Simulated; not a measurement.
# V_C (site 2) in SiC (P6_3mc), charge +2, part 2 of 2

How does the lattice of SiC (P6_3mc) respond to V_C (site 2) at charge +2, and which states lie at the filling edge? The model is a cell of 108 host atoms with 1 C taken out.

Plane-wave PAW DFT, r2SCAN and HSE06; relaxation and single points of a defect supercell at fixed charge in a uniform background.

So far: Set-up; Relaxation, r2SCAN.

In doubt: a hybrid run on one k-point, which bears on gaps, levels and energies.

## Step 3: Relaxing the atoms, HSE06

Level of this step: plane-wave PAW DFT, HSE06; relaxation of all atoms of a supercell at fixed charge in a uniform background; PAW set soft_1.

A change of functional changes the forces, most of all where a carrier localises, so the structure is relaxed again under HSE06.

Input file qp2.hrelax/input.yaml:

```yaml
crystal:
  checkpoint: "../qp2.relax.run"
  host: checkpoint
total_charge: 2
basis:
  ecutwfc: 420
  xc_grid: 2
hamiltonian:
  xc: hse06
  pseudopotentials: { kind: paw, paw: { folder: soft_1 } }
kpoints:
  mp_grid: { grid: [1, 1, 1], shift: [0.25, 0.25, 0.25] }
scf:
  occupations: { method: fixed }
  max_iter: 60
output:
  forces: true
  charged_corrections:
    epsilon: [7.09, 7.09, 7.35]
    static_epsilon: [10.43, 10.43, 10.95]
    defect_position: [0.666667, 0.666667, 0.374367]
relax:
  f_tol: 0.03
  max_steps: 40
  escape_saddle: false
checkpoint:
  write: "../qp2.hrelax.run"
  compress: false
  write_wavefunctions: true
  write_every: 100000
```

The run is started by

```sh
dft run input.yaml --threads 4 --pin off --max-ram 14131MiB --backend cpu --events-out ev --progress --plain --runs-dir out
```

Numbers of over 12 decimals in the logs are rounded to 6 here.

The program printed:

```text
[...]
Warning: kpoints.mp_grid.shift: disabling space-group detection — at a shift other than 0 and half a step a hybrid functional's run that is held to the crystal's symmetry can end above its lowest state, and by default nothing tells of it, so the full k-mesh [...]
crystal.checkpoint: the structure is that of <dir>, a `relax` run, at its step 7: its result, under r2scan at a charge of 2 e; 107 atoms read, 0 with a starting moment; this deck's functional is hse06; no density is read with it (checkpoint.read); [...]
exact exchange: scf.exx.singularity resolves to wigner_seitz, which cuts the screened interaction at the faces of the exchange supercell's Wigner-Seitz cell, so that each pair interacts once, at the shortest of its separations (the periodic images that this [...]
[...]
davidson cushion auto → on  (no smearing: the cushion is to keep the highest requested band from converging to the state above it; pin scf.eigensolver.cushion to override)
Crystal: 107 atoms, lattice volume = 1116.095 Å³
Basis set: ecut = 420 eV, 21747 PW (Γ), exchange–correlation on 128×128×216 points (8 copies of the dense FFT grid, shifted against one another)
Bands: 320, of which v1, the nominal top of the filled ones, is band 213 counted from 1 (212 counted from 0)
Symmetry: 1 space group operations
k-points: 1
[...]
SCF iter   1: F=—  HF=-47759.575748 eV  |F-HF|=—  |Δ(HF+E_count)|=         —  Δρ=1.40e-1  dr2=2.72e2  ethr=1.00e-1  ⟨swp⟩=6.0  Hψ=1270  notcnv=0
[...]
SCF iter  15: F=-47676.954707 eV  HF=-47676.954707 eV  |F-HF|=5.03e-9  |Δ(HF+E_count)|=   1.53e-8  Δρ=8.85e-7  dr2=1.08e-8  ethr=4.66e-11  ⟨swp⟩=5.0  Hψ=840  notcnv=0
SCF 1 converged in 15 iterations: F = -47676.954707 eV  dr2 = 1.08e-8
[...]
Exchange kernel: α = 0.2500, screened, ω = 0.2079 Å⁻¹, Wigner–Seitz truncation, v(0) = 889.3180 eV·Å³, q-mesh 1×1×1, nearest image of the exchange supercell L = 9.24 Å, pair-density grid 40×40×72, without the augmentation charges, whose exchange is taken in [...]
Frozen-core exchange: fock
[...]
SCF iter   9: F=-47711.044089 eV  HF=-47711.044095 eV  |F-HF|=5.62e-6  |Δ(HF+E_count)|=   5.12e-5  Δρ=1.54e-5  dr2=1.52e-5  ethr=6.72e-8  ⟨swp⟩=4.0  Hψ=775  notcnv=0
SCF 2 stopped early in 9 iterations: F = -47711.044089 eV  dr2 = 1.52e-5
  Residual-converged pass: ⟨swp⟩=4.0  Hψ=916  notcnv=0  max |occ|·‖R‖ = 3.9e-6 eV (tolerance 6.7e-6 eV)  dr2=1.48e-5  dr2_onsite=9.25e-8  max |Δocc| = 0.0e0
hybrid outer 1: dexx = +1.449e-1 eV, tail = 5.37e-5 eV
SCF iter   1: F=—  HF=-47711.043300 eV  |F-HF|=—  |Δ(HF+E_count)|=         —  Δρ=1.62e-5  dr2=3.28e-6  ethr=6.30e-8  ⟨swp⟩=6.0  Hψ=835  notcnv=0
[...]
SCF iter   3: F=-47711.043300 eV  HF=-47711.043300 eV  |F-HF|=2.20e-9  |Δ(HF+E_count)|=   3.41e-8  Δρ=2.21e-6  dr2=7.45e-8  ethr=5.77e-11  ⟨swp⟩=4.0  Hψ=851  notcnv=0
SCF 3 converged in 3 iterations: F = -47711.043300 eV  dr2 = 7.45e-8
[...]
hybrid outer 2: dexx = +4.826e-7 eV, tail = 1.53e-7 eV, Δε = 5.90e-4 eV (about 3.95e-5 eV left of the loop's levels), ΔF = 1.05e-3 eV/Å (tail 6.55e-4)
relax step   1: F+E_penalty+E_count = -47711.04330077 eV  Δ(F+E_penalty+E_count) = +0.000e0 eV  max|allowed force component| = 6.069e-2 eV/Å  Δτ_max = 0.0000 Å  (27 SCF iters, accepted)
[...]
SCF iter   9: F=-47711.043992 eV  HF=-47711.043992 eV  |F-HF|=5.03e-8  |Δ(HF+E_count)|=   1.96e-7  Δρ=2.06e-6  dr2=2.01e-7  ethr=1.68e-10  ⟨swp⟩=6.0  Hψ=860  notcnv=0  defer=35
SCF 4 stopped early in 9 iterations: F = -47711.043992 eV  dr2 = 2.01e-7
[...]
hybrid outer 1: dexx = +7.912e-4 eV, tail = 3.64e-7 eV
SCF iter   1: F=—  HF=-47711.043990 eV  |F-HF|=—  |Δ(HF+E_count)|=         —  Δρ=1.87e-6  dr2=5.63e-8  ethr=4.27e-10  ⟨swp⟩=10.0  Hψ=870  notcnv=0
SCF iter   2: F=-47711.043990 eV  HF=-47711.043990 eV  |F-HF|=1.04e-8  |Δ(HF+E_count)|=   8.80e-9  Δρ=6.25e-7  dr2=1.29e-8  ethr=1.28e-11  ⟨swp⟩=5.0  Hψ=914  notcnv=0
SCF 5 converged in 2 iterations: F = -47711.043990 eV  dr2 = 1.29e-8
[...]
relax step   2: F+E_penalty+E_count = -47711.04398953 eV  Δ(F+E_penalty+E_count) = -6.888e-4 eV  max|allowed force component| = 2.716e-2 eV/Å  Δτ_max = 0.0050 Å  (11 SCF iters, accepted)
hybrid SCF converged: 2 outer / 11 inner (+0 warm-up), last move |dexx| = 8.18e-9 eV, tail = 2.59e-8 eV
Stability not checked: this state was not tested for a lower state beside it, because the functional holds exact exchange (a hybrid, or Hartree-Fock), whose exchange loop this test does not read (fock_operator; see scf.lower_state_search)
Free energy (F): -47711.043990 eV
[...]
Internal energy: -47711.043990 eV  (E = F + TS)
E sigma→0 (E₀):  -47711.043990 eV
Fermi energy:    8.535808 eV
[...]
--- Forces (eV/Å), atoms counted from 1 ---
  atom   1  Si     0.00092598    -0.00035924     0.00121310
  atom   2  Si    -0.00402784     0.00053647    -0.00151758
  [... 5 atoms left out ...]
  atom   8  C      0.00232042    -0.01374699    -0.00529412
  [... 23 atoms left out ...]
  atom  32  C     -0.02467172     0.00875436    -0.00396069
  [... 17 atoms left out ...]
  atom  50  Si     0.00111266    -0.00950116    -0.00738577
  [... 7 atoms left out ...]
  atom  58  C     -0.00045647    -0.00056832     0.02716428
  [... 3 atoms left out ...]
  atom  62  Si     0.01533850    -0.00920165     0.00820939
  [... 7 atoms left out ...]
  atom  70  C     -0.00478047     0.00387870     0.00403803
  [... 21 atoms left out ...]
  atom  92  C     -0.01905139     0.02124424    -0.00346075
  [... 5 atoms left out ...]
  atom  98  Si     0.00546340    -0.00065998    -0.00397148
  [... 2 atoms left out ...]
  atom 101  Si    -0.00552798     0.00205413    -0.00020517
  [... 3 atoms left out ...]
  atom 105  C      0.00033398     0.00029679     0.02266681
  [... 2 atoms left out ...]
  max |Σ_I F_I| component: 2.61e-4 eV/Å
[...]
--- Band table (eV) ---
[...]
guard bands above this table: 30 of the run's 320 bands. The solve was not asked for them (output.publish_guard_bands: true or output.eigenvalues: true publishes all)
--- Relaxed structure (2 steps of the walk, 2 accepted, 0 SCFs on fresh bases) ---
  F+E_penalty+E_count = -47711.04398953 eV   max|allowed force component| = 2.716e-2 eV/Å
  atoms:
    - { symbol: Si, position: [0.111122, 0.221482, 0.833193] }
    - { symbol: Si, position: [0.221837, 0.110765, 0.332503] }
    [... 5 atoms left out ...]
    - { symbol: C, position: [-0.001666, -0.000205, 0.374637] }
    [... 23 atoms left out ...]
    - { symbol: C, position: [-0.002792, 0.664879, 0.375024] }
    [... 17 atoms left out ...]
    - { symbol: Si, position: [0.547574, 0.429717, 0.329984] }
    [... 7 atoms left out ...]
    - { symbol: C, position: [0.556250, 0.446836, 0.208452] }
    [... 3 atoms left out ...]
    - { symbol: Si, position: [0.549085, 0.783674, 0.330417] }
    [... 7 atoms left out ...]
    - { symbol: C, position: [0.556010, 0.776618, 0.208326] }
    [... 21 atoms left out ...]
    - { symbol: C, position: [0.667777, 0.335424, 0.375042] }
    [... 5 atoms left out ...]
    - { symbol: Si, position: [0.902832, 0.785048, 0.329901] }
    [... 2 atoms left out ...]
    - { symbol: Si, position: [0.665711, 0.666770, 0.508615] }
    [... 3 atoms left out ...]
    - { symbol: C, position: [0.885786, 0.776327, 0.208373] }
    [... 2 atoms left out ...]
```

The job ended after 14 min (4 threads of Arm Neoverse V1, shared host; peak memory 3.4 GiB; 54 min of CPU time).

Relaxation path:

```csv
step,energy less that of the first step (eV),largest force component (eV/Å)
1,0.0000,0.0607
2,-0.0007,0.0272
```

The largest force component ends at 0.0272 eV/Å, within the tolerance of 0.03 eV/Å. The energy fell by 0.00 eV.

The atoms nearest to the centre after the run:

```csv
atom,distance (Å)
Si62,1.990
Si98,2.005
Si50,2.010
Si101,2.028
C105,3.060
C32,3.061
C58,3.062
C92,3.065
C70,3.067
C106,3.069
C8,3.070
C59,3.073
C80,3.074
C68,3.076
C56,3.077
C71,3.081
```

## Step 4: Single point

This run also reports how far each state near the gap is spread.

Input file qp2.hybq/input.yaml:

```yaml
crystal:
  checkpoint: "../qp2.hrelax.run"
  host: checkpoint
total_charge: 2
basis:
  ecutwfc: 420
  xc_grid: 2
hamiltonian:
  xc: hse06
  pseudopotentials: { kind: paw, paw: { folder: soft_1 } }
kpoints:
  mp_grid: { grid: [1, 1, 1], shift: [0.25, 0.25, 0.25] }
scf:
  occupations: { method: fixed }
  max_iter: 60
output:
  forces: true
  charged_corrections:
    epsilon: [7.09, 7.09, 7.35]
    static_epsilon: [10.43, 10.43, 10.95]
    defect_position: [0.666667, 0.666667, 0.374367]
  eigenvalues: true
  eigenstates: { localisation: true }
  populations: true
checkpoint:
  read: "../qp2.hrelax.run"
  write: "../qp2.hybq.run"
  compress: false
  write_wavefunctions: false
  write_every: 100000
```

The program printed:

```text
[...]
Crystal: 107 atoms, lattice volume = 1116.095 Å³
Basis set: ecut = 420 eV, 21747 PW (Γ), exchange–correlation on 128×128×216 points (8 copies of the dense FFT grid, shifted against one another)
Bands: 320, of which v1, the nominal top of the filled ones, is band 213 counted from 1 (212 counted from 0)
Symmetry: 1 space group operations
k-points: 1
[...]
Stability of the state it starts from, as read at its close in the unpolarized treatment: not read, because the functional holds exact exchange (a hybrid, or Hartree-Fock), whose exchange loop this test does not read (fock_operator)
[...]
Frozen-core exchange: fock
[...]
SCF iter   2: F=-47711.043990 eV  HF=-47711.043990 eV  |F-HF|=2.21e-8  |Δ(HF+E_count)|=  4.80e-10  Δρ=5.83e-7  dr2=2.33e-8  ethr=3.63e-12  ⟨swp⟩=5.0  Hψ=1021  notcnv=0
SCF 1 converged in 2 iterations: F = -47711.043990 eV  dr2 = 2.33e-8
[...]
[... 2 atoms left out ...]
  atom 101  Si    -0.00550777     0.00204482    -0.00016931
[...]
atom 105  C      0.00035591     0.00029645     0.02265500
  atom 106  C     -0.01274993    -0.00657705    -0.00294041
  [... 1 atom left out ...]
  max |Σ_I F_I| component: 2.35e-5 eV/Å
[...]
F Makov-Payne    = n/a  (the rows are of the electrons' constant alone; dft place-levels tells what screens the charge)
[...]
--- Band table (eV) ---
[...]
--- Löwdin populations: 107 sites ---
  site symbol       q [e]
     0     Si      2.9453
     1     Si      2.9302
[...]
31      C      4.9282
[...]
49     Si      3.0589
[...]
57      C      4.9221
[...]
61     Si      3.1198
[...]
69      C      4.9229
  [... 21 atoms left out ...]
    91      C      4.9284
  [... 5 atoms left out ...]
    97     Si      3.0625
  [... 2 atoms left out ...]
   100     Si      3.0893
  [... 3 atoms left out ...]
   104      C      4.9210
   105      C      4.9254
  [... 1 atom left out ...]
  spilling = 0.009952 (of n_electrons = 426.000000)
[key lines of the parts left out:]
Free energy (F): -47711.043990 eV
Fermi energy:    8.535803 eV
```

It took 5.4 min on 4 threads; peak memory 3.7 GiB.

The column dr2 measures how far the density is from self-consistency, as an energy; F and HF (Harris–Foulkes) agree once it is small.

States next to the filling edge at the first k-point, on the run's own zero (eigenstates.tsv). The participation number counts the atoms that a state is spread over, of 107; bands count from 0.

```csv
spin,band,energy (eV),occupation,participation,largest share on,share
both,207,8.094,2.00,58.9,C43,0.04
both,208,8.159,2.00,67.8,C79,0.03
both,209,8.312,2.00,72.7,C45,0.03
both,210,8.346,2.00,69.4,C19,0.04
both,211,8.483,2.00,74.4,Si98,0.03
both,212,8.536,2.00,63.2,C19,0.03
both,213,11.263,0.00,10.6,Si50,0.21
both,214,11.400,0.00,15.2,Si101,0.20
both,215,11.653,0.00,11.2,Si62,0.24
both,216,12.301,0.00,98.3,Si64,0.02
both,217,12.512,0.00,84.0,Si101,0.05
```

Under HSE06 at one point at (¼, ¼, ¼), the highest filled state is spread over 63 of 107 atoms, and the lowest empty one, 2.73 eV above it, is spread over 11 of 107 atoms.

Löwdin populations of the atoms near the centre, and their excess over far atoms of the same element, which can also hold differences between inequivalent host sites (the log counts sites from 0):

```csv
atom,distance from the centre (Å),electrons,excess
Si62,1.99,3.120,0.166
Si98,2.00,3.063,0.109
Si50,2.01,3.059,0.105
Si101,2.03,3.089,0.136
C105,3.06,4.921,-0.022
C32,3.06,4.928,-0.015
C58,3.06,4.922,-0.021
C92,3.06,4.928,-0.015
```

## Step 5: Outcome

- charge: +2
- total moment: none, the run has no spin polarisation
- energy gained in the first finished relaxation of this state as set up: 4.16 eV, from the randomly displaced start
- largest displacement from the ideal sites (HSE06): 0.14 Å, counted against the far atoms
- atoms nearest to the centre (HSE06): Si 1.99, Si 2.00, Si 2.01, Si 2.03, C 3.06, C 3.06, C 3.06, C 3.06, C 3.07, C 3.07, C 3.07, C 3.07, C 3.07, C 3.08 Å
- highest filled state at the first k-point: spread over 63 of 107 atoms
- lowest empty state at the first k-point: 2.73 eV above it, spread over 11 of 107 atoms

In words: At charge +2 the cell relaxes by 4.16 eV from its start (a figure that depends in part on that start) in its first finished relaxation; after the last one (HSE06) atoms stand up to 0.14 Å from the ideal sites; at the first k-point the highest filled state is spread over 63 of 107 atoms and the lowest empty one lies 2.73 eV above it. The energy fell by 4.157 eV from the randomly displaced start; against the sites as typed, Si101 ends farthest off, by 0.13 Å, once the mean shift is taken out. Under HSE06, first to last step the energy falls by 0.001 eV; the largest move, 0.005 Å, is that of Si50. Keep in mind: one k-point off the zone centre stands for the whole zone.

[Logs are printed without paths, hosts, clocks, repeated set-up lines and the standing remarks that a program may print on its own settings, such as how far it seeks lower states.]

[Hosts, paths, dates, database ids (printed as entryN), source tags and the programs' standing remarks are cut or masked in the printed files.]

[A defect's name tells the site on which it was built; relaxed atoms can leave that site.]

[For some hosts the program warned that the k-mesh of the response run may be too coarse for force constants and the static dielectric constant; such warnings are not shown here.]
